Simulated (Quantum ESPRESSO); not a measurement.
Entries from a set of simulations; values are calculated unless marked as measured.

```
! title: Canted and collinear textures of NaFeAs
! method: LDA; plane waves with GBRV 1.5 LDA potentials, no spin-orbit coupling (and 1 further level or step)
! program: Quantum ESPRESSO 7.5
! settings of one run: GBRV 1.5 LDA, cutoff 462.59 eV, 5×5×3 k-mesh, 80 bands, fermi-dirac occupations, smearing width 0.136 eV, SCF threshold 1.20e-8, starting moments 0 0 2.8 2.8 0 0 μB
! cost: 4 runs, 12 min in all on 4 MPI ranks of Intel Xeon 6975P-C (Granite Rapids), shared host (the runs of this entry)
! notes: Without spin–orbit coupling only the angles between moments matter. The cell holds only so many moments, so longer spirals cannot form in it.
! lowest start: random 1, collinear alternating and two sublattices 150 degrees apart
! its final state: antiferromagnetic
! its moments: 2.11 μB
! its net moment: 0 μB a cell
CELL_PARAMETERS angstrom
3.87677 0.00000 0.00000
0.00000 3.87677 0.00000
0.00000 0.00000 7.32217
ATOMIC_POSITIONS crystal
Na 0.00000 0.50000 0.35718
Na 0.50000 0.00000 0.64282
Fe 0.00000 0.00000 0.00000
Fe 0.50000 0.50000 0.00000
As 0.50000 0.00000 0.21372
As 0.00000 0.50000 0.78628
```

[Logs and program files are shortened in this print: banners, set-up blocks, solver, clock and traceback lines can be left out without a mark of their own.]

[Logs are printed without paths, hosts, clocks, repeated set-up lines and the standing remarks that a program may print on its own settings, such as how far it seeks lower states.]

[Hosts, paths, dates, database ids (printed as entryN), source tags and the programs' standing remarks are cut or masked in the printed files.]

[Where a cell is said to come from a database of computed structures, the database is the Materials Project.]
